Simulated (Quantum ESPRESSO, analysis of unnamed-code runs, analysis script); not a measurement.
Entries from a set of simulations; values are calculated unless marked as measured.

**SnO2 (P4_2/mnm):V_O, transition levels from a 120-atom cell (Quantum ESPRESSO)**

The cell holds 119 atoms: 40 Sn and 79 O. Cell: a = 9.545 Å, b = 9.545 Å, c = 16.069 Å, α = 90.0°, β = 90.0°, γ = 90.0°. It derives from SnO2 (space group P4_2/mnm). Nearest the centre at fractional (0.403, 0.597, 0.500): Sn103 at 2.27 Å, Sn109 at 2.27 Å, Sn43 at 2.27 Å, O74 at 2.49 Å, O52 at 2.82 Å, O47 at 2.82 Å, O53 at 2.82 Å, O46 at 2.82 Å. The cell carries charge +1.

```yaml
method: Quantum ESPRESSO plane-wave DFT, PBEsol, GBRV 1.5 PBEsol potentials; relaxation of all atoms of a defect supercell at fixed charge in a uniform background (and 2 further levels or steps)
program: Quantum ESPRESSO 7.5 and analysis script
settings_of_one_run: k points zone centre, cutoff 544.228 eV, 521 bands, potential files O: o_pbesol_v1.2.uspp.F.UPF, Sn: sn_pbesol_v1.4.uspp.F.UPF, valence O: 6.0, Sn: 14.0 e, potential kinds O: us, Sn: us, pp set GBRV 1.5 PBEsol, ecut scale 0.9, cell from relaxed with Quantum ESPRESSO at this level in an earlier run
cost: 3 runs, 51 min in all on 4 MPI ranks of Arm Neoverse V1, shared host (the runs of this entry)
notes: The cell carries charge +1 in a uniform background. The program’s warnings: SCF correction compared to forces is large and the system is metallic, specify occupations. Limits: sampling at the zone centre alone can move energies of charged and open-shell states by tenths of an eV or more in cells of this size; the host was not tested for a distortion of lower energy; PBEsol makes the gap too small and tends to spread out bound carriers; spin–orbit coupling, which can matter with heavy atoms, is left out.
gap_of_the_host: 0.90 eV
level_plus_2_plus_1: 0.38 eV above the valence top
level_plus_1_over_0: 0.52 eV above the valence top
formation_energy_at_charge_plus_2_fermi_level_at_the_valence_top_the_exchanged_atoms_from_their_elements: 1.80 eV
formation_energy_at_charge_plus_1_fermi_level_at_the_valence_top_the_exchanged_atoms_from_their_elements: 2.18 eV
formation_energy_at_charge_0_fermi_level_at_the_valence_top_the_exchanged_atoms_from_their_elements: 2.71 eV
```

With Quantum ESPRESSO, V_O has (+2/+1) at 0.38 and (+1/0) at 0.52 eV above the valence top, in a gap of 0.90 eV (charges 0 to +2 were run). The largest correction, 0.298 eV at charge +2, is 0.487 eV from the point charge and -0.190 eV from the shift.

[Logs are printed without paths, hosts, clocks, repeated set-up lines and the standing remarks that a program may print on its own settings, such as how far it seeks lower states.]

[Hosts, paths, dates, database ids (printed as entryN), source tags and the programs' standing remarks are cut or masked in the printed files.]
